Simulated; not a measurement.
# Collinear magnetic orders of GdScGe

Does GdScGe prefer parallel or opposed moments?

Method: PBEsol with U = 7.8 eV on Gd f; plane-wave spin-polarised DFT, collinear, default PAW files, self-consistent single point.

### Step 1. Starting point

The structure is tetragonal, space group I4/mmm (No. 139). The conventional cell has a = 4.253 Å, b = 4.253 Å, c = 15.665 Å, α = 90.00°, β = 90.00°, γ = 90.00°. Gd has 5 Ge at 3.09 to 3.12 Å nearest. Nearest to Sc lie 4 Ge at 2.89 Å and 4 Sc at 3.01 Å. Nearest to Ge lie 4 Sc at 2.89 Å and 5 Gd at 3.09 to 3.12 Å. Farther neighbours are not listed.

### Step 2. Run 1 (ferro ++)

The first start has every moment pointing the same way.

Input file input.yaml:

```yaml
crystal:
  lattice:
    - [-2.126542302, 2.126542302, 7.8325305984]
    - [2.126542302, -2.126542302, 7.8325305984]
    - [2.126542302, 2.126542302, -7.8325305984]
  atoms:
    - { symbol: Gd, position: [0.67811718, 0.67811718, 0.0], spin: 7.0 }
    - { symbol: Gd, position: [0.32188282, 0.32188282, 0.0], spin: 7.0 }
    - { symbol: Sc, position: [0.5, 0.0, 0.5] }
    - { symbol: Sc, position: [0.0, 0.5, 0.5] }
    - { symbol: Ge, position: [0.12484763, 0.12484763, 0.0] }
    - { symbol: Ge, position: [0.87515237, 0.87515237, 0.0] }
magnetization:
  spin_polarized: true
kpoints:
  mp_grid: { grid: [14, 14, 14] }
hamiltonian:
  xc: pbesol
  hubbard:
    sites: [{ species: Gd, l: f, u_eff: 7.8 }]
    projectors: ortho-atomic
scf:
  occupations: { method: fermi_dirac, width: 0.1 }
  lower_state_search: "off"
checkpoint:
  write: ground.run
  compress: false
  write_wavefunctions: false
  write_every: 100000
```

On the command line:

```sh
$ dft run input.yaml --threads 4 --pin off --max-ram 8192MiB --backend cpu --events-out ev --progress --plain --runs-dir out
```

Numbers of over 12 decimals in the logs are rounded to 6 here.

The program printed:

```text
basis.fft_grid_basis auto: the FFT boxes are laid along the combinations [[1, 0, 1], [0, 1, 1], [0, 0, 1]] of the cell's own vectors, 4.253, 4.253 and 8.390 Å long. The dense box has 30×30×60 points. Along the cell's own vectors, as sized, it would have 60×60×60, 4.00 times as many. Of the 16 symmetry operations that the crystal satisfies within crystal.symmetry.tolerance (time reversal apart; of a slab, those that k [...]
Engine: dft, aarch64-unknown-linux-gnu
Pseudopotentials: kind: paw
Pseudopotential: Gd, paw, valence charge 18, recommended cutoff 420 eV (normal), Gd.paw
Pseudopotential: Sc, paw, valence charge 11, recommended cutoff 420 eV (normal), Sc.paw
Pseudopotential: Ge, paw, valence charge 14, recommended cutoff 420 eV (normal), Ge.paw
Functional definition: PBEsol
  exchange = pbesol_x
  correlation = pbesol_c
Crystal: 6 atoms, lattice volume = 141.681 Å³
Basis set: ecut = 420 eV, 2755 PW (Γ), FFT grids on a1+a3, a2+a3, a3
Bands: 60, of which v1, the nominal top of the filled ones, is band 43 counted from 1 (42 counted from 0)
Symmetry: 16 space group operations
Space group: I4/mmm (ITA 139), of the structure as read, at distance tolerance 5.2e-5 Å
Magnetic group: BNS 139.531 (UNI 1191), of the structure as read, at distance tolerance 5.2e-5 Å
k-points: 244 of 2744
Non-local potential: Gd, projectors of the file, l = 0: 3, l = 1: 2, l = 2: 2, l = 3: 3
Non-local potential: Sc, projectors of the file, l = 0: 3, l = 1: 2, l = 2: 3, l = 3: 1
Non-local potential: Ge, projectors of the file, l = 0: 2, l = 1: 2, l = 2: 3, l = 3: 1
PAW form: soft (Blöchl's): semilocal exchange-correlation on the pseudo side does not see the compensation charge
PAW frozen core: Gd, regenerated for the run's functional, and the local potential with it (the file was generated under x = pbe(κ = 0.804, μ = 0.219515), c = pbe(β = 0.066725))
PAW frozen core: Sc, regenerated for the run's functional, and the local potential with it (the file was generated under x = pbe(κ = 0.804, μ = 0.219515), c = pbe(β = 0.066725))
PAW frozen core: Ge, regenerated for the run's functional, and the local potential with it (the file was generated under x = pbe(κ = 0.804, μ = 0.219515), c = pbe(β = 0.066725))
PAW one-centre angular grid: Gd, 590 points (default); XC on 64 Gauss nodes
PAW one-centre angular grid: Sc, 590 points (default); XC on 64 Gauss nodes
PAW one-centre angular grid: Ge, 590 points (default); XC on 64 Gauss nodes
Initial density: superposition of atomic densities (chi_scale 0.1, normalization cell, long waves kept (reshape's long-wave potential 0.00 eV rms))
Starting moments: Σ|m| = 14 μB on 2 of 6 sites
Initial wavefunctions: pseudopotential atomic-orbital guess
Functional: x = pbesol(κ = 0.804, μ = 0.123457), c = pbesol(β = 0.046)
SCF iter   1: F=—  HF=-31185.303266 eV  |F-HF|=—  |Δ(HF+E_count)|=         —  Δρ=2.02e-1 (↑1.71e-1 ↓2.02e-1)  dr2=9.91e0  dr2_m=4.48e1  M=15.420 μB ∫|m|=15.682 μB  β_m=1.00  ethr=3.10e-3  ⟨swp⟩=6.1  Hψ=112014  notcnv=0
preconditioner: auto → Kerker (q_TF=auto, 2.510 Å⁻¹)  [metal: Δε(μ)=0.002 eV  Ē_g=15.316 eV  σ=0.100 eV  W_gap=0.01  n_scr=42 (ndim 8)  ℏωp=25.3 eV  f_vac=0.000  D(μ)=5.80/eV (n_scr^D=50)]
spin=Collinear: Kerker preconditioning applied to the charge; magnetization (m = ρ↑ − ρ↓) channel mixes plain (no charge-response kernel on spin).
SCF iter   2: F=—  HF=-31176.883903 eV  |F-HF|=—  |Δ(HF+E_count)|=    8.42e0  Δρ=2.56e-2 (↑1.26e-2 ↓2.56e-2)  dr2=3.72e0  dr2_m=2.39e-1  M=15.344 μB ∫|m|=15.654 μB  β_m=1.00  ethr=3.10e-3  ⟨swp⟩=2.8  Hψ=63277  notcnv=0  defer=2005
SCF iter   3: F=—  HF=-31183.102570 eV  |F-HF|=—  |Δ(HF+E_count)|=    6.22e0  Δρ=6.78e-3 (↑6.52e-3 ↓6.78e-3)  dr2=3.45e-1  dr2_m=2.03e-3  M=15.494 μB ∫|m|=15.787 μB  β_m=1.00  ethr=3.10e-3  ⟨swp⟩=3.9  Hψ=69202  notcnv=0  defer=899
SCF iter   4: F=—  HF=-31186.727449 eV  |F-HF|=—  |Δ(HF+E_count)|=    3.62e0  Δρ=2.90e-3 (↑2.90e-3 ↓2.60e-3)  dr2=4.77e-2  dr2_m=5.68e-3  M=15.563 μB ∫|m|=15.850 μB  β_m=1.00  ethr=4.01e-4  ⟨swp⟩=3.4  Hψ=72374  notcnv=0  defer=1349
SCF iter   5: F=—  HF=-31188.524719 eV  |F-HF|=—  |Δ(HF+E_count)|=    1.80e0  Δρ=1.88e-3 (↑1.71e-3 ↓1.88e-3)  dr2=7.30e-3  dr2_m=1.09e-3  M=15.621 μB ∫|m|=15.908 μB  β_m=1.00  ethr=5.55e-5  ⟨swp⟩=2.7  Hψ=54168  notcnv=0  defer=1502
SCF iter   6: F=—  HF=-31189.338933 eV  |F-HF|=—  |Δ(HF+E_count)|=   8.14e-1  Δρ=1.18e-3 (↑8.89e-4 ↓1.18e-3)  dr2=3.61e-3  dr2_m=2.24e-4  M=15.645 μB ∫|m|=15.933 μB  β_m=1.00  ethr=8.48e-6  ⟨swp⟩=2.1  Hψ=54762  notcnv=0  defer=1691
SCF iter   7: F=—  HF=-31189.728091 eV  |F-HF|=—  |Δ(HF+E_count)|=   3.89e-1  Δρ=7.42e-4 (↑7.42e-4 ↓5.05e-4)  dr2=1.19e-3  dr2_m=3.85e-4  M=15.655 μB ∫|m|=15.943 μB  β_m=0.30  ethr=4.20e-6  ⟨swp⟩=3.1  Hψ=56888  notcnv=0  defer=1706
Mixer restart at iter 7: flushing history
spin-set hold released at iteration 7 (site moments contracting): the magnetisation degrees of freedom join the quasi-Newton model from the next iteration; the mixer history was flushed
SCF iter   8: F=—  HF=-31189.916470 eV  |F-HF|=—  |Δ(HF+E_count)|=   1.88e-1  Δρ=6.68e-4 (↑5.82e-4 ↓6.68e-4)  dr2=4.36e-4  dr2_m=4.44e-4  M=15.657 μB ∫|m|=15.943 μB  β_m=0.65  ethr=1.39e-6  ⟨swp⟩=2.1  Hψ=53014  notcnv=0  defer=1724
SCF iter   9: F=—  HF=-31190.106218 eV  |F-HF|=—  |Δ(HF+E_count)|=   1.90e-1  Δρ=9.79e-4 (↑9.79e-4 ↓2.20e-4)  dr2=1.21e-3  dr2_m=4.48e-4  M=15.660 μB ∫|m|=15.942 μB  β_m=0.60  ethr=5.07e-7  ⟨swp⟩=3.8  Hψ=73735  notcnv=0  defer=2047
[...]
SCF iter  12: F=—  HF=-31190.105749 eV  |F-HF|=—  |Δ(HF+E_count)|=   6.41e-6  Δρ=3.37e-5 (↑2.40e-5 ↓3.37e-5)  dr2=1.66e-6  dr2_m=8.59e-7  M=15.672 μB ∫|m|=15.955 μB  β_m=0.89  ethr=1.37e-8  ⟨swp⟩=2.0  Hψ=47163  notcnv=0  defer=2289
SCF iter  13: F=—  HF=-31190.105750 eV  |F-HF|=—  |Δ(HF+E_count)|=   9.57e-7  Δρ=2.37e-5 (↑2.37e-5 ↓1.65e-5)  dr2=3.39e-7  dr2_m=5.03e-7  M=15.674 μB ∫|m|=15.956 μB  β_m=0.94  ethr=1.92e-9  ⟨swp⟩=2.0  Hψ=48533  notcnv=0  defer=2289
iter 14 met the thresholds in force, and the SCF goes on: an eigenvalue changes by 0.67 meV, over its tolerance of 0.50 meV (output.eigenvalues, Limitations)
SCF iter  14: F=-31190.105752 eV  HF=-31190.105751 eV  |F-HF|=9.56e-8  |Δ(HF+E_count)|=   1.58e-6  Δρ=8.44e-6 (↑8.44e-6 ↓8.28e-6)  dr2=1.99e-8  dr2_m=8.76e-8  M=15.676 μB ∫|m|=15.959 μB  β_m=0.97  ethr=1.16e-10  ⟨swp⟩=9.6  Hψ=128485  notcnv=0
iter 15 met the thresholds in force, and the SCF goes on: an eigenvalue changes by 0.89 meV, over its tolerance of 0.50 meV (output.eigenvalues, Limitations)
SCF iter  15: F=-31190.105752 eV  HF=-31190.105752 eV  |F-HF|=4.29e-8  |Δ(HF+E_count)|=   3.48e-7  Δρ=2.48e-6 (↑2.48e-6 ↓2.26e-6)  dr2=9.60e-9  dr2_m=3.44e-9  M=15.677 μB ∫|m|=15.960 μB  β_m=1.00  ethr=2.31e-11  ⟨swp⟩=1.9  Hψ=90693  notcnv=0
Mixer restart at iter 15: flushing history
SCF iter  16: F=-31190.105752 eV  HF=-31190.105752 eV  |F-HF|=1.59e-7  |Δ(HF+E_count)|=   3.38e-8  Δρ=3.57e-6 (↑2.84e-6 ↓3.57e-6)  dr2=1.02e-7  dr2_m=1.51e-9  M=15.677 μB ∫|m|=15.960 μB  β_m=1.00  ethr=1.12e-11  ⟨swp⟩=3.0  Hψ=59019  notcnv=0  κ⁻¹=1.0e0(r=1)
SCF iter  17: F=-31190.105752 eV  HF=-31190.105752 eV  |F-HF|=1.42e-7  |Δ(HF+E_count)|=   2.58e-8  Δρ=3.10e-6 (↑3.10e-6 ↓1.50e-6)  dr2=1.36e-7  dr2_m=1.73e-9  M=15.677 μB ∫|m|=15.960 μB  β_m=1.00  ethr=1.12e-11  ⟨swp⟩=2.7  Hψ=48259  notcnv=0  κ⁻¹=8.6e-2(r=2)
SCF iter  18: F=-31190.105752 eV  HF=-31190.105752 eV  |F-HF|=2.23e-9  |Δ(HF+E_count)|=   1.66e-8  Δρ=1.10e-6 (↑1.10e-6 ↓1.05e-6)  dr2=1.43e-9  dr2_m=1.08e-9  M=15.677 μB ∫|m|=15.960 μB  ethr=1.12e-11  ⟨swp⟩=1.5  Hψ=77823  notcnv=0
SCF 1 converged in 18 iterations: F = -31190.105752 eV  dr2 = 1.43e-9
  greatest PAW one-centre occupation: 0.998 electrons in one spin orbital (limit 2), on the Gd atom at site 1 (counted from 0), in its partial waves of l = 0
SCF converged after 18 iterations
an eigenvalue changed by more than its tolerance at an iteration that met the thresholds in force, so the SCF went on 2 times, its first undamped step at iteration 15: the last check found none over its tolerance
Magnetization: 15.6772 μB (50.8386 up, 35.1614 down)
Absolute magnetization: 15.9648 μB (∫|ρ↑−ρ↓|, with the PAW one-centre terms)
Spin contamination: 0.0988 ħ² per cell (⟨S²⟩ above its minimum at these occupations)
Per-site moments (μB) at R_I (Å): [(7.278975, 1.273209), (7.278975, 1.273209), (0.109684, 1.191770), (0.109684, 1.191770), (-0.056157, 1.191770), (-0.056157, 1.191770)]
Free energy (F): -31190.105752 eV
Harris-Foulkes:  -31190.105752 eV  (|F-HF|=2.23e-9)
Internal energy: -31189.955498 eV  (E = F + TS)
E sigma→0 (E₀):  -31190.030625 eV
Entropy (-TS):   -0.150254 eV (-25.042 meV/atom)
Fermi energy:    11.759279 eV
--- Per-component energies (eV) ---
  E_band       = -613.111860
  E_kinetic    = 1559.158866
  E_local      = -10128.306169  (includes V_loc(G=0)·N_el)
  E_nonlocal   = 1581.938114
  E_hartree    = 4195.773700
  E_xc         = -824.393377
  E_vxc        = -897.168572  (∫ρ·V_xc dr)
  E_hubbard    = 0.135624  (on-site DFT+U / exact-exchange correction)
  E_vhub       = -54.361680  (the Hubbard potential's part of the band-sum identity)
  E_paw        = -18512.125212  (= ΣΔE_a)
  E_vpaw       = -1065.918610  (= ΣTr[D̂ρ^β])
  E_aug_tail   = 0.000633  (compensation charges beyond the density's cutoff)
  E_ewald      = -9065.553941
  E_core_change = 3.416264  (= ΣΔE_core)
  E_smearing   = -0.150254  (= −TS)
  E_closure    = 0.000000  (closes the sum)
  Σ components = -31190.105752   (vs F -31190.105752, Δ=0.00e0)
Occupation matrices written to <dir>
```

The job ended after 2.7 min (4 threads of Arm Neoverse V2, shared host; peak memory 3.2 GiB; 10 min of CPU time).

In the SCF lines HF is the Harris–Foulkes energy and dr2 the Hartree energy of the density residual, in eV; the loop may stop once dr2 is under the threshold and the program's other checks hold. Hψ counts applications of the Hamiltonian.

Site moment by atom:

```
atom  site moment (μB)
 Gd1              7.28
 Gd2              7.28
 Sc3              0.11
 Sc4              0.11
 Ge5             -0.06
 Ge6             -0.06
```

The run ends ferromagnetic, with moments up to 7.28 μB.

### Step 3. Order 2, typed as antiferro +−

Now an order with opposed moments, at the same cutoff and smearing.

input.yaml: that of step 2 with these lines changed.

```diff
@@ -7,3 +7,3 @@
     - { symbol: Gd, position: [0.67811718, 0.67811718, 0.0], spin: 7.0 }
-    - { symbol: Gd, position: [0.32188282, 0.32188282, 0.0], spin: 7.0 }
+    - { symbol: Gd, position: [0.32188282, 0.32188282, 0.0], spin: -7.0 }
     - { symbol: Sc, position: [0.5, 0.0, 0.5] }
```

The program printed:

```text
[...]
Crystal: 6 atoms, lattice volume = 141.681 Å³
Basis set: ecut = 420 eV, 2755 PW (Γ), FFT grids on a1+a3, a2+a3, a3
Bands: 60, of which v1, the nominal top of the filled ones, is band 43 counted from 1 (42 counted from 0)
Symmetry: 8 space group operations
[...]
k-points: 244 of 2744 (time reversal used)
[...]
Starting moments: Σ|m| = 14 μB on 2 of 6 sites
Starting magnetic order: antiferromagnet; an inversion exchanges its spin sublattices: spin-degenerate at every k-point
[...]
SCF iter   1: F=—  HF=-31185.281575 eV  |F-HF|=—  |Δ(HF+E_count)|=         —  Δρ=1.87e-1 (↑1.87e-1 ↓1.87e-1)  dr2=1.33e1  dr2_m=4.49e1  M=-0.000 μB ∫|m|=14.930 μB  β_m=1.00  ethr=3.10e-3  ⟨swp⟩=6.0  Hψ=120259  notcnv=0  defer=72
[...]
SCF iter  14: F=-31189.944493 eV  HF=-31189.944493 eV  |F-HF|=1.20e-8  |Δ(HF+E_count)|=   6.50e-8  Δρ=1.07e-6 (↑1.07e-6 ↓1.07e-6)  dr2=1.41e-8  dr2_m=7.46e-10  M=0.000 μB ∫|m|=14.776 μB  ethr=1.16e-10  ⟨swp⟩=13.4  Hψ=122102  notcnv=0
SCF 1 converged in 14 iterations: F = -31189.944493 eV  dr2 = 1.41e-8
[...]
SCF converged after 14 iterations
Magnetization: 0.0000 μB (43.0000 up, 43.0000 down)
Absolute magnetization: 14.7832 μB (∫|ρ↑−ρ↓|, with the PAW one-centre terms)
[...]
Per-site moments (μB) at R_I (Å): [(7.129253, 1.273209), (-7.129253, 1.273209), (-1.5708337533871826e-8, 1.191770), (-1.570833788765613e-8, 1.191770), (-0.025317, 1.191770), (0.025317, 1.191770)]
Free energy (F): -31189.944493 eV
[...]
Internal energy: -31189.705519 eV  (E = F + TS)
E sigma→0 (E₀):  -31189.825006 eV
Entropy (-TS):   -0.238974 eV (-39.829 meV/atom)
Fermi energy:    11.770132 eV
[...]
Occupation matrices written to <dir>
```

Elapsed: 3.1 min, on 4 threads; peak memory 3.4 GiB; 12 min of CPU time.

Site moment by atom:

```
atom  site moment (μB)
 Gd1              7.13
 Gd2             -7.13
 Sc3              0.00
 Sc4              0.00
 Ge5             -0.03
 Ge6              0.03
```

The run ends antiferromagnetic, with moments up to 7.13 μB, 26.9 meV an atom above the first run in free energy.

### Step 4. Order 3, typed as antiferro q=(0,1/2,0) +−−+

Wavevectors q are in fractions of the reciprocal vectors of the first cell as typed.

The cell is doubled to 12 atoms to hold this order.

input.yaml, the sections that differ from step 3:

```yaml
crystal:
  lattice:
    - [-2.126542302, 2.126542302, 7.8325305984]
    - [4.253084604, -4.253084604, 15.6650611968]
    - [2.126542302, 2.126542302, -7.8325305984]
  atoms:
    - { symbol: Gd, position: [0.67811718, 0.33905859, 0.0], spin: 7.0 }
    - { symbol: Gd, position: [0.67811718, 0.83905859, 0.0], spin: -7.0 }
    - { symbol: Gd, position: [0.32188282, 0.16094141, 0.0], spin: -7.0 }
    - { symbol: Gd, position: [0.32188282, 0.66094141, 0.0], spin: 7.0 }
    - { symbol: Sc, position: [0.5, 0.0, 0.5] }
    - { symbol: Sc, position: [0.5, 0.5, 0.5] }
    - { symbol: Sc, position: [0.0, 0.25, 0.5] }
    - { symbol: Sc, position: [0.0, 0.75, 0.5] }
    - { symbol: Ge, position: [0.12484763, 0.062423815, 0.0] }
    - { symbol: Ge, position: [0.12484763, 0.562423815, 0.0] }
    - { symbol: Ge, position: [0.87515237, 0.437576185, 0.0] }
    - { symbol: Ge, position: [0.87515237, 0.937576185, 0.0] }
kpoints:
  mp_grid: { grid: [14, 7, 14] }
# magnetization, hamiltonian, scf, checkpoint: as in step 3
```

The program printed:

```text
basis.fft_grid_basis auto: the FFT boxes are laid along the combinations [[1, 0, 1], [0, 1, 2], [0, 0, 1]] of the cell's own vectors, 4.253, 8.506 and 8.390 Å long. The dense box has 30×60×60 points. Along the cell's own vectors, as sized, it would have 60×120×60, 4.00 times as many. Of the 4 symmetry operations that the crystal satisfies within crystal.symmetry.tolerance (time reversal apart; of a slab, those that k [...]
Engine: dft, aarch64-unknown-linux-gnu
Pseudopotentials: kind: paw
[...]
with nothing else changed it takes a maximum of at least 12.39 GiB, with nothing to spare, and 13.63 GiB leaves up to a tenth: --max-ram 13.63GiB where that set the maximum, else more of the term that did, and with no share typed, where 13.63 GiB is over 0.88 of the host's memory or its container's limit, a share of 0.88 or more that holds the maximum too (--max-ram-frac F), where one does; The budget is ten eleventh [...]
```

Elapsed: 24 s, on 4 threads; peak memory 4.9 GiB.

The program refused the input before any cycle.

The program's message: “Error: memory limit exceeded: the `cold-start seed` phase needs 12.38 GiB against the run's memory maximum of 8.00 GiB; largest carriers: wavefunctions 7.37 GiB, hubbard atomic tables 4.42 GiB, unmode …”

The program's reason: memory limit exceeded: the `cold-start seed` phase needs 12.38 GiB against the run's memory maximum of 8.00 GiB.

### Step 5. Order 4, typed as antiferro q=(0,1/2,0) +−+−

This order needs a doubled cell of 12 atoms.

input.yaml: that of step 4 with these lines changed.

```diff
@@ -8,4 +8,4 @@
     - { symbol: Gd, position: [0.67811718, 0.83905859, 0.0], spin: -7.0 }
-    - { symbol: Gd, position: [0.32188282, 0.16094141, 0.0], spin: -7.0 }
-    - { symbol: Gd, position: [0.32188282, 0.66094141, 0.0], spin: 7.0 }
+    - { symbol: Gd, position: [0.32188282, 0.16094141, 0.0], spin: 7.0 }
+    - { symbol: Gd, position: [0.32188282, 0.66094141, 0.0], spin: -7.0 }
     - { symbol: Sc, position: [0.5, 0.0, 0.5] }
```

The program printed:

```text
basis.fft_grid_basis auto: the FFT boxes are laid along the combinations [[1, 0, 1], [0, 1, 2], [0, 0, 1]] of the cell's own vectors, 4.253, 8.506 and 8.390 Å long. The dense box has 30×60×60 points. Along the cell's own vectors, as sized, it would have 60×120×60, 4.00 times as many. Of the 4 symmetry operations that the crystal satisfies within crystal.symmetry.tolerance (time reversal apart; of a slab, those that k [...]
Engine: dft, aarch64-unknown-linux-gnu
Pseudopotentials: kind: paw
[...]
with nothing else changed it takes a maximum of at least 12.39 GiB, with nothing to spare, and 13.63 GiB leaves up to a tenth: --max-ram 13.63GiB where that set the maximum, else more of the term that did, and with no share typed, where 13.63 GiB is over 0.88 of the host's memory or its container's limit, a share of 0.88 or more that holds the maximum too (--max-ram-frac F), where one does; The budget is ten eleventh [...]
```

Run time: 25 s. Hardware: 4 threads; peak memory 4.9 GiB.

The input was rejected at the start.

The program's message: “Error: memory limit exceeded: the `cold-start seed` phase needs 12.38 GiB against the run's memory maximum of 8.00 GiB; largest carriers: wavefunctions 7.37 GiB, hubbard atomic tables 4.42 GiB, unmode …”

The program's reason: memory limit exceeded: the `cold-start seed` phase needs 12.38 GiB against the run's memory maximum of 8.00 GiB.

(Part 1 of 2 ends here.)

[Logs and program files are shortened in this print: banners, set-up blocks, solver, clock and traceback lines can be left out without a mark of their own.]

[Logs are printed without paths, hosts, clocks, repeated set-up lines and the standing remarks that a program may print on its own settings, such as how far it seeks lower states.]

[Hosts, paths, dates, database ids (printed as entryN), source tags and the programs' standing remarks are cut or masked in the printed files.]

[Where a cell is said to come from a database of computed structures, the database is the Materials Project.]
